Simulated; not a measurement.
# Angle-resolved view of trilayer T-NiO2, part 4 of 5

Aim: the bands that angle-resolved photoemission would see on trilayer T-NiO2, and the vacuum level.

DFT, PBEsol+U, plane-wave PAW, default files, scalar-relativistic (the session's first sound run).

So far, gap on the k-mesh (eV): step 3 (relaxation) 1.36; step 4 (layer-resolved bands, DOS and potential) 1.36.

## (5) With LDA

This step: DFT, LDA+U, plane-wave PAW, default files, scalar-relativistic.

The run is repeated with LDA on the same cell, to see how much the levels hang on the functional.

Input file input.yaml:

```yaml
crystal:
  lattice:
    - [2.7987818651, 3.0e-10, 0.0]
    - [-1.3993909328, 2.4238161947, 0.0]
    - [0.0, 0.0, 26.1396347013]
  atoms:
    - { symbol: O, position: [0.6666666667, 0.3333333333, 0.7005411565] }
    - { symbol: Ni, position: [0.0, 0.0, 0.6647886346], spin: 1.0 }
    - { symbol: O, position: [0.3333333333, 0.6666666667, 0.6291710411] }
    - { symbol: O, position: [0.6666666667, 0.3333333333, 0.535625183] }
    - { symbol: Ni, position: [0.0, 0.0, 0.5], spin: 1.0 }
    - { symbol: O, position: [0.3333333333, 0.6666666667, 0.464374817] }
    - { symbol: O, position: [0.6666666667, 0.3333333333, 0.3708289589] }
    - { symbol: Ni, position: [0.0, 0.0, 0.3352113654], spin: 1.0 }
    - { symbol: O, position: [0.3333333333, 0.6666666667, 0.2994588435] }
magnetization:
  spin_polarized: true
kpoints:
  mp_grid: { grid: [12, 12, 1] }
scf:
  occupations: { method: fermi_dirac, width: 0.02 }
  n_extra_bands: 9
hamiltonian:
  xc: lda
  pseudopotentials: { kind: paw }
  hubbard:
    projectors: ortho-atomic
    sites: [{ species: Ni, l: d, u_eff: 6.2 }]
output:
  forces: true
  write_potential: true
  volumetric_format: []
  eigenstates:
    kpoints:
      - [0.33333333, 0.33333333, 0.0]
      - [0.31666667, 0.31666667, 0.0]
      - [0.3, 0.3, 0.0]
      - [0.28333333, 0.28333333, 0.0]
      - [0.26666667, 0.26666667, 0.0]
      - [0.25, 0.25, 0.0]
      # [... 40 more points ...]
      - [0.36666667, 0.26666667, 0.0]
      - [0.35, 0.3, 0.0]
    e_range: [-8.0, 6.0]
    unfold:
      supercell_matrix: [[1, 0, 0], [0, 1, 0], [0, 0, 1]]
      layers:
        axis: 3
        edges: [0.146434, 0.417601, 0.417701, 0.582298, 0.582398, 0.853565]
```

Run with:

```
$ dft run input.yaml --threads 4 --pin off --max-ram 14336MiB --backend cpu --events-out ev --progress --plain --runs-dir out
```

Numbers of over 12 decimals in the logs are rounded to 6 here.

Output:

```text
[...]
Crystal: 9 atoms, lattice volume = 177.324 Å³
Basis set: ecut = 420 eV, 3495 PW (Γ)
Bands: 54, of which v1, the nominal top of the filled ones, is band 45 counted from 1 (44 counted from 0)
Symmetry: 12 space group operations
[...]
k-points: 19 of 144
[...]
Starting moments: Σ|m| = 3 μB on 3 of 9 sites
[...]
SCF iter   1: F=—  HF=-20630.825836 eV  |F-HF|=—  |Δ(HF+E_count)|=         —  Δρ=6.53e-2 (↑6.53e-2 ↓5.33e-2)  dr2=7.61e0  dr2_m=2.34e0  M=0.059 μB ∫|m|=1.931 μB  β_m=0.30  ethr=3.10e-3  ⟨swp⟩=8.9  Hψ=8838  notcnv=0
[...]
SCF iter  27: F=-20633.386398 eV  HF=-20633.386398 eV  |F-HF|=1.26e-9  |Δ(HF+E_count)|=  8.55e-10  Δρ=5.43e-7 (↑5.43e-7 ↓4.55e-7)  dr2=1.49e-9  dr2_m=2.36e-11  M=0.000 μB ∫|m|=0.000 μB  ethr=1.94e-11  ⟨swp⟩=7.0  Hψ=13142  notcnv=0
SCF 1 converged in 27 iterations: F = -20633.386398 eV  dr2 = 1.49e-9
[...]
SCF converged after 27 iterations
Magnetization: 0.0000 μB (45.0000 up, 45.0000 down)
Absolute magnetization: 0.0000 μB (∫|ρ↑−ρ↓|, with the PAW one-centre terms)
[...]
Per-site moments (μB) at R_I (Å): [(2.2684871264529823e-6, 0.770002), (-4.19254495457001e-6, 0.769274), (1.177183103511012e-6, 0.769274), (-3.9764137094497264e-6, 0.769315), (8.795908184371382e-6, 0.769315), (-3.976413709454048e-6, 0.769315), (1.1771831035123132e-6, 0.769274), (-4.192544954596454e-6, 0.769274), (2.2684871264538268e-6, 0.770002)]
Free energy (F): -20633.386398 eV
[...]
Internal energy: -20633.386398 eV  (E = F + TS)
E sigma→0 (E₀):  -20633.386398 eV
Fermi energy:    -0.005728 eV
[...]
--- Forces (eV/Å), atoms counted from 1 ---
  atom   1  O      0.00000000    -0.00000000    -0.45556831
  atom   2  Ni     0.00000000     0.00000000     0.03976454
  atom   3  O      0.00000000     0.00000000     0.37794203
  atom   4  O      0.00000000    -0.00000000    -0.36180553
  atom   5  Ni    -0.00000000     0.00000000     0.00000000
  atom   6  O      0.00000000     0.00000000     0.36180553
  atom   7  O      0.00000000    -0.00000000    -0.37794203
  atom   8  Ni     0.00000000    -0.00000000    -0.03976454
  atom   9  O     -0.00000000     0.00000000     0.45556831
  max |Σ_I F_I| component: 1.86e-17 eV/Å
--- Band table (eV; the first three rows and the last of 38) ---
  k-point 0 ↑: bands = [... 41 lower, -1.3469, -1.3469, -1.1098, -0.8632, 1.9205, 1.9205, 1.9556, 1.9556, ... 5 higher]
  k-point 1 ↑: bands = [... 41 lower, -1.3460, -1.3383, -0.9010, -0.7510, 1.6985, 1.7216, 1.7448, 1.8713, ... 5 higher]
  k-point 2 ↑: bands = [... 41 lower, -1.3046, -1.2928, -0.8435, -0.6663, 1.1620, 1.1886, 1.2446, 1.7722, ... 5 higher]
  k-point 18 ↓: bands = [... 41 lower, -2.1651, -2.1651, -2.0568, -2.0568, 1.0258, 1.0258, 1.2017, 1.2017, ... 5 higher]
Occupation matrices written to <dir>
```

It took 36 s on 4 threads of Arm Neoverse V1, shared host; peak memory 0.97 GiB.

This step gave:

* free energy: -20633.3864 eV
* Fermi energy: -0.005728 eV
* gap on the k-mesh: 1.308 eV
* ionisation potential, upper face: 8.665 eV
* upper vacuum level less the lowest empty level (Kohn–Sham affinity): 7.425 eV
* ionisation potential, lower face: 8.665 eV
* gap on the path: 1.24 eV

A(k,E), total, spin up over k along the path and E. Zero: valence-band maximum.

Ten even steps from '0' (0.1 eV⁻¹) to '9' (12.4 eV⁻¹), each cell a mean:
```
556655543410001421011234457765
433334432000000023223211111234
000000000000000000110000000000
000000000000000000000000000000
000000000000000000000000000000
000001223332222332100000000000
000233334556765543321000000000
013211466557775567622221112100
642125621253225312473222345666
344453002311111331027644433233
223420142000000013443464200012
232113310000000000012443531332
112431000000000000000023468631
997420000012321000000024456579
542234444787668861001432345665
014642124200000148866444432210
333356640000000001489987533333
100013452000000024443111330001
000134434554444554310000013200
444420125677777652000000000244
554444433222222233310000000145
000000000000000000133200013310
```
Columns: k along the path (Å⁻¹) from 0 to 3.54; rows upwards: E (eV) from -7.04 to 2.18.

Peaks of A(k,E) at the labelled points: for each region the eleven nearest the zero at most, each over 6 % of that point's highest, and the highest may be left out; weight and spread sum the levels within three half widths or 0.3 eV, so near peaks share levels. Peaks of the spectral function, the first 40 of 89 rows:

| point | weight on | E (eV) | A (1/eV) | weight near the peak | rms spread of levels (eV) |
| --- | --- | --- | --- | --- | --- |
| K | total | -4.74 | 11.65 | 6 | 0.108 |
| K | total | -3.78 | 28.46 | 14 | 0.123 |
| K | total | -3.5 | 31.34 | 18 | 0.147 |
| K | total | -2.62 | 10.38 | 4 | 0.094 |
| K | total | -2.42 | 11.5 | 6 | 0.142 |
| K | total | -2.28 | 10.91 | 4 | 0.079 |
| K | total | -1.6 | 23.13 | 12 | 0.095 |
| K | total | -1.5 | 26.47 | 12 | 0.095 |
| K | total | 1.7 | 19.62 | 8 | 0.088 |
| K | total | 1.86 | 21.55 | 12 | 0.14 |
| K | total | 2.02 | 19.82 | 8 | 0.083 |
| K | top | -6.26 | 12.28 | 4 | 0.053 |
| K | top | -4.86 | 5.193 | 2 | 0.094 |
| K | top | -3.78 | 9.462 | 4.896 | 0.128 |
| K | top | -3.5 | 12.01 | 6 | 0.144 |
| K | top | -2.6 | 2.939 | 1.48 | 0.088 |
| K | top | -2.42 | 4.88 | 2 | 0.123 |
| K | top | -1.5 | 10.54 | 4 | 0.083 |
| K | top | 1.7 | 5.653 | 2.98 | 0.083 |
| K | top | 1.86 | 9.259 | 4 | 0.122 |
| K | top | 2.02 | 5.878 | 2.996 | 0.079 |
| K | middle | -5 | 4.856 | 2.001 | 0.131 |
| K | middle | -4.74 | 4.048 | 2.001 | 0.131 |
| K | middle | -3.8 | 9.654 | 4.209 | 0.096 |
| K | middle | -3.6 | 11.01 | 6 | 0.151 |
| K | middle | -3.42 | 8.967 | 4 | 0.094 |
| K | middle | -2.62 | 4.559 | 1.039 | 0.02 |
| K | middle | -2.28 | 4.306 | 0.972 | 0.017 |
| K | middle | -1.62 | 9.507 | 3.999 | 0.115 |
| K | middle | -1.4 | 8.161 | 3.999 | 0.115 |
| K | middle | 1.7 | 8.318 | 2.04 | 0.027 |
| K | middle | 2.04 | 8.198 | 2.007 | 0.025 |
| Γ | total | -6.38 | 10.25 | 6 | 0.233 |
| Γ | total | -6.08 | 13.49 | 14 | 0.087 |
| Γ | total | -5.86 | 47.65 | 14 | 0.087 |
| Γ | total | -3.76 | 47.57 | 12 | 0.005 |
| Γ | total | -1.72 | 8.996 | 2 | 0 |
| Γ | total | -1.42 | 9.676 | 2 | 0 |
| Γ | total | -0.94 | 21.17 | 16 | 0.11 |
| Γ | total | -0.7 | 46.13 | 18 | 0.146 |

From the valence-band maximum. Planar mean, electrostatic potential against z:

| z (Å) | planar mean, electrostatic potential (eV) |
| --- | --- |
| 0 | 8.67 |
| 1 | 8.67 |
| 2 | 8.67 |
| 3 | 8.67 |
| 4 | 8.67 |
| 5 | 8.66 |
| 6 | 8.63 |
| 7 | 7.30 |
| 8 | -8.40 |
| 9 | -14.2 |
| 10 | -1.27 |
| 11 | 8.06 |
| 12 | -4.34 |
| 13 | -15.4 |
| 14 | -6.35 |
| 15 | 7.84 |
| 16 | 1.62 |
| 17 | -13.1 |
| 18 | -10.2 |
| 19 | 6.17 |
| 20 | 8.61 |
| 21 | 8.66 |
| 22 | 8.67 |
| 23 | 8.67 |
| 24 | 8.67 |
| 25 | 8.67 |

Levels are drawn here with a half width of 0.08 eV, so heights of A(k,E) don't compare between steps with other widths.

The two runs compared:

| quantity | this run | base run | difference |
| --- | --- | --- | --- |
| ionisation potential, upper face (eV) | 8.6653 | 8.3569 | 0.308 |
| upper vacuum level less the lowest empty level (Kohn–Sham affinity) (eV) | 7.4253 | 7.0669 | 0.358 |
| gap on the path (eV) | 1.24 | 1.29 | -0.0500 |
| gap on the k-mesh (eV) | 1.3079 | 1.3550 | -0.0472 |

The two runs differ clearly in the upper vacuum level less the lowest empty level (Kohn–Sham affinity): 7.43 eV against 7.07 eV.

## (6) Constant-energy maps

This step: DFT, PBEsol+U, plane-wave PAW, default files, scalar-relativistic.

Analysers record intensity over the zone at fixed energy, so the same weights are taken on a square grid of wave vectors.

input.yaml: that of step 5 with these lines changed.

```diff
@@ -23,3 +23,3 @@
 hamiltonian:
-  xc: lda
+  xc: pbesol
   pseudopotentials: { kind: paw }
@@ -34,12 +34,12 @@
     kpoints:
-      - [0.33333333, 0.33333333, 0.0]
-      - [0.31666667, 0.31666667, 0.0]
-      - [0.3, 0.3, 0.0]
-      - [0.28333333, 0.28333333, 0.0]
-      - [0.26666667, 0.26666667, 0.0]
-      - [0.25, 0.25, 0.0]
-      # [... 40 more points ...]
-      - [0.36666667, 0.26666667, 0.0]
-      - [0.35, 0.3, 0.0]
-    e_range: [-8.0, 6.0]
+      - [0.284178, -0.262009, 0.0]
+      - [0.3438298, -0.291835, 0.0]
+      - [0.4034816, -0.3216609, 0.0]
+      - [0.4631335, -0.3514868, 0.0]
+      - [-0.4772147, -0.3813127, 0.0]
+      - [-0.4175629, -0.4111386, 0.0]
+      # [... 161 more points ...]
+      - [-0.0596518, 0.0298259, 0.0]
+      - [0.0, 0.0, 0.0]
+    e_range: [-3.0, 1.5]
     unfold:
```

Output:

```text
[...]
Crystal: 9 atoms, lattice volume = 177.324 Å³
Basis set: ecut = 420 eV, 3495 PW (Γ), exchange–correlation on 40×40×360 points (8 copies of the dense FFT grid, shifted against one another)
Bands: 54, of which v1, the nominal top of the filled ones, is band 45 counted from 1 (44 counted from 0)
Symmetry: 12 space group operations
[...]
k-points: 19 of 144
[...]
Starting moments: Σ|m| = 3 μB on 3 of 9 sites
[...]
SCF iter   1: F=—  HF=-20759.059835 eV  |F-HF|=—  |Δ(HF+E_count)|=         —  Δρ=6.45e-2 (↑6.45e-2 ↓5.36e-2)  dr2=7.92e0  dr2_m=2.24e0  M=0.098 μB ∫|m|=1.972 μB  β_m=0.30  ethr=3.10e-3  ⟨swp⟩=8.9  Hψ=8821  notcnv=0
[...]
SCF iter  30: F=-20761.920377 eV  HF=-20761.920377 eV  |F-HF|=8.26e-10  |Δ(HF+E_count)|=   1.29e-9  Δρ=4.38e-7 (↑4.34e-7 ↓4.38e-7)  dr2=1.09e-9  dr2_m=1.25e-11  M=0.000 μB ∫|m|=0.000 μB  ethr=5.06e-12  ⟨swp⟩=8.7  Hψ=12639  notcnv=0
SCF 1 converged in 30 iterations: F = -20761.920377 eV  dr2 = 1.09e-9
[...]
SCF converged after 30 iterations
Magnetization: 0.0000 μB (45.0000 up, 45.0000 down)
Absolute magnetization: 0.0000 μB (∫|ρ↑−ρ↓|, with the PAW one-centre terms)
[...]
Per-site moments (μB) at R_I (Å): [(3.6542865197032697e-6, 0.770002), (-7.280416817951242e-6, 0.769274), (2.95417952443264e-6, 0.769274), (1.0655656310925364e-6, 0.769315), (-2.2374526417436083e-6, 0.769315), (1.0655656310849053e-6, 0.769315), (2.9541795244068933e-6, 0.769274), (-7.280416817710561e-6, 0.769274), (3.654286519705061e-6, 0.770002)]
Free energy (F): -20761.920377 eV
[...]
Internal energy: -20761.920377 eV  (E = F + TS)
E sigma→0 (E₀):  -20761.920377 eV
Fermi energy:    0.312792 eV
[...]
--- Forces (eV/Å), atoms counted from 1 ---
  atom   1  O      0.00000000    -0.00000000     0.02045950
  atom   2  Ni     0.00000000     0.00000000     0.05906582
  atom   3  O      0.00000000     0.00000000     0.00630821
  atom   4  O     -0.00000000    -0.00000000     0.00777821
  atom   5  Ni    -0.00000000     0.00000000     0.00000000
  atom   6  O      0.00000000     0.00000000    -0.00777821
  atom   7  O      0.00000000    -0.00000000    -0.00630821
  atom   8  Ni    -0.00000000    -0.00000000    -0.05906582
  atom   9  O      0.00000000     0.00000000    -0.02045950
  max |Σ_I F_I| component: 6.45e-17 eV/Å
--- Band table (eV; the first three rows and the last of 38) ---
  k-point 0 ↑: bands = [... 41 lower, -1.0421, -1.0421, -0.8485, -0.5703, 2.2558, 2.2558, 2.2902, 2.2902, ... 5 higher]
  k-point 1 ↑: bands = [... 41 lower, -1.0433, -1.0429, -0.6256, -0.4577, 2.0337, 2.0559, 2.0782, 2.2075, ... 5 higher]
  k-point 2 ↑: bands = [... 41 lower, -1.0148, -0.9983, -0.5596, -0.3714, 1.4964, 1.5243, 1.5811, 2.1103, ... 5 higher]
  k-point 18 ↓: bands = [... 41 lower, -1.9017, -1.9017, -1.7957, -1.7957, 1.3706, 1.3706, 1.5420, 1.5420, ... 5 higher]
Occupation matrices written to <dir>
```

It took 75 s on 4 threads; peak memory 2.2 GiB; 4.9 min of CPU time.

Numbers from this step:

| Quantity | Value |
| --- | --- |
| free energy | -20761.9204 eV |
| Fermi energy | 0.3128 eV |
| gap on the k-mesh | 1.355 eV |
| ionisation potential, upper face | 8.369 eV |
| upper vacuum level less the lowest empty level (Kohn–Sham affinity) | 7.014 eV |
| ionisation potential, lower face | 8.369 eV |

A(k, E = -0.30 eV), top over kx and ky. Zero: valence-band maximum; centre [0, 0, 0]; axes [1, 0, 0], [0, 1, 0].

Values in eV⁻¹, 12 rows by 16 columns, each cell a mean:
```
2.62 1.02 0.13 0.07 0.08 0.12 0.14 0.12 0.12 0.14 0.12 0.08 0.07 0.13 1.02 2.62
3.63 2.20 0.20 0.08 0.06 0.07 0.07 0.06 0.06 0.07 0.07 0.06 0.08 0.20 2.20 3.63
1.91 0.68 0.10 0.07 0.10 0.29 0.60 0.56 0.56 0.60 0.29 0.10 0.07 0.10 0.68 1.91
1.21 0.12 0.06 0.07 0.29 2.45 3.84 2.66 2.66 3.84 2.45 0.29 0.07 0.06 0.12 1.21
0.17 0.07 0.07 0.21 1.49 2.66 2.26 1.60 1.60 2.26 2.66 1.49 0.21 0.07 0.07 0.17
0.07 0.07 0.13 0.90 3.25 2.53 1.19 2.20 2.20 1.19 2.53 3.25 0.90 0.13 0.07 0.07
0.07 0.07 0.13 0.90 3.25 2.53 1.19 2.20 2.20 1.19 2.53 3.25 0.90 0.13 0.07 0.07
0.17 0.07 0.07 0.21 1.49 2.66 2.26 1.60 1.60 2.26 2.66 1.49 0.21 0.07 0.07 0.17
1.21 0.12 0.06 0.07 0.29 2.45 3.84 2.66 2.66 3.84 2.45 0.29 0.07 0.06 0.12 1.21
1.91 0.68 0.10 0.07 0.10 0.29 0.60 0.56 0.56 0.60 0.29 0.10 0.07 0.10 0.68 1.91
3.63 2.20 0.20 0.08 0.06 0.07 0.07 0.06 0.06 0.07 0.07 0.06 0.08 0.20 2.20 3.63
2.62 1.02 0.13 0.07 0.08 0.12 0.14 0.12 0.12 0.14 0.12 0.08 0.07 0.13 1.02 2.62
```
Columns: kx (Å⁻¹) from -1.61 to 1.61; rows upwards: ky (Å⁻¹) from -1.61 to 1.61.

A(k, E = -0.80 eV), top over kx and ky. Zero: valence-band maximum; centre [0, 0, 0]; axes [1, 0, 0], [0, 1, 0].

Values in eV⁻¹, 12 rows by 16 columns, each cell a mean:
```
2.4 3.1 2.7 0.5 0.9 2.8 3.5 1.5 1.5 3.5 2.8 0.9 0.5 2.7 3.1 2.4
2.7 1.0 3.4 1.0 0.2 0.4 0.5 0.5 0.5 0.5 0.4 0.2 1.0 3.4 1.0 2.7
2.1 2.9 2.5 0.4 1.6 3.0 2.5 4.3 4.3 2.5 3.0 1.6 0.4 2.5 2.9 2.1
3.3 2.1 0.3 0.9 2.4 1.4 1.4 3.0 3.0 1.4 1.4 2.4 0.9 0.3 2.1 3.3
3.3 0.7 0.6 2.0 2.7 3.1 7.5 7.3 7.3 7.5 3.1 2.7 2.0 0.6 0.7 3.3
0.5 0.3 2.7 2.7 2.2 5.8 7.3 5.1 5.1 7.3 5.8 2.2 2.7 2.7 0.3 0.5
0.5 0.3 2.7 2.7 2.2 5.8 7.3 5.1 5.1 7.3 5.8 2.2 2.7 2.7 0.3 0.5
3.3 0.7 0.6 2.0 2.7 3.1 7.5 7.3 7.3 7.5 3.1 2.7 2.0 0.6 0.7 3.3
3.3 2.1 0.3 0.9 2.4 1.4 1.4 3.0 3.0 1.4 1.4 2.4 0.9 0.3 2.1 3.3
2.1 2.9 2.5 0.4 1.6 3.0 2.5 4.3 4.3 2.5 3.0 1.6 0.4 2.5 2.9 2.1
2.7 1.0 3.4 1.0 0.2 0.4 0.5 0.5 0.5 0.5 0.4 0.2 1.0 3.4 1.0 2.7
2.4 3.1 2.7 0.5 0.9 2.8 3.5 1.5 1.5 3.5 2.8 0.9 0.5 2.7 3.1 2.4
```
Columns: kx (Å⁻¹) from -1.61 to 1.61; rows upwards: ky (Å⁻¹) from -1.61 to 1.61.

Levels are drawn here with a half width of 0.05 eV, so heights of A(k,E) don't compare between steps with other widths.

In the map at -0.30 eV the intensity peaks 0.67 Å⁻¹ from the map's centre (the map runs past the first zone), and 22 % of the points pass 30 % of that peak; the grid step of 0.13 Å⁻¹ is coarse against sharp contours.

(Part 4 of 5 ends here.)

[Logs are printed without paths, hosts, clocks, repeated set-up lines and the standing remarks that a program may print on its own settings, such as how far it seeks lower states.]

[Hosts, paths, dates, database ids (printed as entryN), source tags and the programs' standing remarks are cut or masked in the printed files.]

[Maps of the electrostatic potential energy from the program leave out the sawtooth potential of an applied field or a dipole correction, so their vacuum need not be flat; work functions include it.]
